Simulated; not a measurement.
# Phonons of HfS2 (P-3m1) against volume, part 2 of 2

Aim: how do the optical modes of HfS2 (P-3m1) move with volume?

DFT PBEsol+D3(BJ), scalar-relativistic, plane waves, PAW; PAW set soft_1.

So far, mean high-frequency dielectric constant: step 5 (modes at rest) 10.7.

## (9) Zone-centre modes of the member: 1.06 times the volume at rest

The zone-centre modes follow for 1.06 times the volume at rest, with the response to a field.

Contents of input.yaml:

```yaml
crystal:
  lattice:
    - [3.5825193874, 0.0, 0.0]
    - [-1.7912596937, 3.1025527991, 0.0]
    - [0.0, 0.0, 5.7965244289]
  atoms:
    - { symbol: S, position: [0.6666666667, 0.3333333333, 0.7493783395] }
    - { symbol: S, position: [0.3333333333, 0.6666666667, 0.2506216605] }
    - { symbol: Hf, position: [0.0, 0.0, 0.0] }
kpoints:
  mp_grid: { grid: [15, 15, 8] }
hamiltonian:
  xc: pbesol
  dispersion: d3bj
  pseudopotentials: { kind: paw, paw: { folder: soft_1 }, xc_functional: pbe }
scf:
  occupations: { method: fixed }
output:
  eigenvalues: true
phonons:
  method: dfpt
  dielectric: true
  rigid_motions: translations
```

Started as:

```sh
> dft run input.yaml --threads 4 --pin off --max-ram 10240MiB --backend cpu --events-out ev --progress --plain --runs-dir out
```

Elapsed: 2.5 min, on 4 threads of Intel Xeon Platinum 8375C at 2.90GHz (Ice Lake), shared host; peak memory 2.9 GiB.

Numbers from this step:

```
sum-rule residual before enforcement                    : 6.57e-5 eV/Å²
miss of the charge sum rule                             : 6.78e-4 e
estimated error of the dielectric tensor                : 0.03663
estimated error of the Born charges                     : 0.02766 e
highest optical mode at the zone centre (no LO-TO term) : 327.8 cm⁻¹
lowest optical zone-centre mode                         : 152.9 cm⁻¹
mean high-frequency dielectric constant                 : 9.528
largest Born charge (third of the trace)                : 5.193 e
mean static dielectric constant                         : 31.08
top of the zone-centre spectrum with the field          : 327.8 cm⁻¹
```

Without the LO-TO term. Patterns of degenerate modes are one choice out of their space. Modes at Γ, with each element's share of the kinetic energy:

| mode | frequency (cm⁻¹) | symmetry | S % | Hf % |
| --- | --- | --- | --- | --- |
| 1 | 0.0 | acoustic | 26 | 74 |
| 2 | 0.0 | acoustic | 26 | 74 |
| 3 | 0.0 | acoustic | 26 | 74 |
| 4 | 152.9 | Eu | 74 | 26 |
| 5 | 152.9 | Eu | 74 | 26 |
| 6 | 258.6 | Eg | 100 | 0 |
| 7 | 258.6 | Eg | 100 | 0 |
| 8 | 305.8 | A2u | 74 | 26 |
| 9 | 327.8 | A1g | 100 | 0 |

Transverse modes. Infrared lines, with heights relative to the strongest:

```csv
position (cm⁻¹),label,relative intensity
153,Eu,100
259,Eg,0.0
306,A2u,4.3
328,A1g,0.0
```

Without the LO-TO term the lowest optical mode is real, 153 cm⁻¹, and the highest lies at 327.8 cm⁻¹.

Between step 5 and this run (volume ratio 1.06) the value for the mean high-frequency dielectric constant moves from 10.7 to 9.53 (-11 %).

## (10) All members side by side

The members are set side by side, also those not shown above.

Each row is one cell with its response, relaxed at fixed volume as far as symmetry leaves anything free; energies are extrapolated to zero smearing, and E0 is that at rest; the axis is the Cartesian z axis of the cell; members with a gap under 0.05 eV are left out; shape and atoms are relaxed in each cell where symmetry leaves them free. State of the crystal along the series:

| volume ratio | V (Å³/atom) | pressure (GPa) | E - E0 (meV/atom) | first cell vector (Å) | third cell vector (Å) | gap on mesh (eV) | ε∞ along the axis | ε∞ across the axis, mean | ε0 along the axis | ε0 across the axis, mean | largest Born charge in size, a third of the trace (e) | top mode with the field, highest of q along x, y and z (cm⁻¹) |
| --- | --- | --- | --- | --- | --- | --- | --- | --- | --- | --- | --- | --- |
| 0.94 | 19.05 | 3.47 | 12.05 | 3.495 | 5.4 | 0.09866 | - | - | - | - | - | - |
| 0.96 | 19.45 | 2.116 | 5.033 | 3.515 | 5.455 | 0.2234 | 8.669 | 13.16 | 9.697 | 43.41 | 5.346 | 352.4 |
| 0.98 | 19.86 | 0.9635 | 1.179 | 3.532 | 5.514 | 0.3444 | 7.996 | 12.69 | 8.947 | 43.38 | 5.308 | 346.1 |
| 0.99 | 20.06 | 0.4575 | 0.2828 | 3.54 | 5.545 | 0.4034 | 7.691 | 12.48 | 8.606 | 43.38 | 5.292 | 343.2 |
| 1 | 20.26 | -4.44e-5 | 0 | 3.547 | 5.577 | 0.4616 | 7.404 | 12.28 | 8.284 | 43.41 | 5.277 | 340.5 |
| 1.02 | 20.67 | -0.7873 | 1.031 | 3.561 | 5.645 | 0.5758 | 6.88 | 11.92 | 7.69 | 43.41 | 5.246 | 335.6 |
| 1.04 | 21.07 | -1.418 | 3.849 | 3.573 | 5.718 | 0.6869 | 6.409 | 11.59 | 7.153 | 43.39 | 5.219 | 331.3 |
| 1.06 | 21.48 | -1.896 | 8.061 | 3.583 | 5.796 | 0.7885 | 5.982 | 11.3 | 6.663 | 43.3 | 5.193 | 327.8 |

Without the LO-TO term; each mode is tracked from rest by its pattern, and modes that stay within 0.3 cm⁻¹ of each other stand once; members with a gap under 0.05 eV are left out; shape and atoms are relaxed in each cell where symmetry leaves them free. Optical modes along the series:

| V (Å³/atom) | mode 4 Eu (cm⁻¹) | mode 6 Eg (cm⁻¹) | mode 8 A2u (cm⁻¹) | mode 9 A1g (cm⁻¹) |
| --- | --- | --- | --- | --- |
| 19.05 | 168.7 | 270.3 | 323.2 | 359.3 |
| 19.45 | 165.5 | 267.8 | 319 | 352.4 |
| 19.86 | 162.5 | 265.5 | 315.3 | 346.1 |
| 20.06 | 161 | 264.4 | 313.6 | 343.2 |
| 20.26 | 159.6 | 263.4 | 312.1 | 340.5 |
| 20.67 | 157.1 | 261.5 | 309.5 | 335.6 |
| 21.07 | 154.8 | 259.9 | 307.4 | 331.3 |
| 21.48 | 152.9 | 258.6 | 305.8 | 327.8 |

From cubic fits (parabolas where under five rows exist) of ln ω and P against ln V through the rows within about 4 % of rest: γ = −d ln ω / d ln V and dω/dP = γ ω / B. Slopes at rest:

| mode | fitted frequency at rest (cm⁻¹) | Grüneisen parameter γ | dω/dP (cm⁻¹/GPa) |
| --- | --- | --- | --- |
| mode 4 Eu | 159.6 | 0.85 | 3.1 |
| mode 6 Eg | 263.4 | 0.38 | 2.27 |
| mode 8 A2u | 312.1 | 0.46 | 3.31 |
| mode 9 A1g | 340.5 | 0.77 | 6.05 |

## (11) Results

| Item | Value |
| --- | --- |
| members | 8 |
| highest optical mode at the zone centre (no LO-TO term), at rest | 340.5 cm⁻¹ |
| bulk modulus at rest | 43.6 GPa |
| mode 4 Eu, γ | 0.85 |
| mode 6 Eg, γ | 0.38 |
| mode 8 A2u, γ | 0.46 |
| mode 9 A1g, γ | 0.77 |

What this shows: The series spans -1.9 to 3.5 GPa, and the slope at rest gives a bulk modulus of 44 GPa. Among the modes in the table of slopes γ runs from 0.38 (mode 6 Eg) to 0.85 (mode 4 Eu). ε∞ along z is 7.40 at rest, with d ln ε∞ / d ln V = -3.75. The gap on the mesh falls to 0.10 eV within the series; members under 0.15 eV ran without the field response. One k mesh and one cutoff serve the ground states and modes of all volumes; the field response picks its own mesh. At volume ratio 0.9 and 0.92 the gap on the mesh is under 0.05 eV, where mesh and smearing no longer suit, so these members are left out. These are harmonic frequencies at zero temperature: anharmonic shifts, linewidths and thermal expansion are left out. Spin-orbit coupling is left out, which can matter for the heavy elements here. In the phonons the program holds the C6 weights of the dispersion term fixed, leaving out their change with coordination. The PAW files were made for PBE; the program adapts parts of them to the functional of the run, but their partial waves stay those of PBE, an approximation that was not tested in this session. Only the zone centre was solved, so an instability at another wavevector cannot show here.

Calculation against experiment:

| quantity | measured | PBEsol+D3(BJ), PAW; PAW set soft_1 |
| --- | --- | --- |
| lattice constant a (Å) | 3.63 | 3.547 (-2.3 %) |
| lattice constant c (Å) | 5.86 | 5.577 (-4.8 %) |
| Raman mode, Eg (in-plane) at Gamma (cm⁻¹) | 260.8 | 263 (+1.0 %) |
| Raman mode, A1g (out-of-plane) at Gamma (cm⁻¹) | 337.4 | 341 (+0.9 %) |

Measured values from pmc:9565717 (2022) and arxiv:2212.05924 (2022).

**Verdict.** The lattice constant a is off by -2.3 %: a clear miss. The lattice constant c is off by -4.8 %: a clear miss. The Raman mode is off by +1.0 %: good agreement. The Raman mode is off by +0.9 %: good agreement. The grades are ours: good and fair within 0.7 and 1.5 % for the lattice constant a, 0.8 and 2 % for the lattice constant c and 3 and 7 % for the Raman mode. For lattice constants and Raman mode the calculation has a static lattice, without zero-point motion or thermal expansion (measured at up to 300 K).

[Logs are printed without paths, hosts, clocks, repeated set-up lines and the standing remarks that a program may print on its own settings, such as how far it seeks lower states.]

[Hosts, paths, dates, database ids (printed as entryN), source tags and the programs' standing remarks are cut or masked in the printed files.]
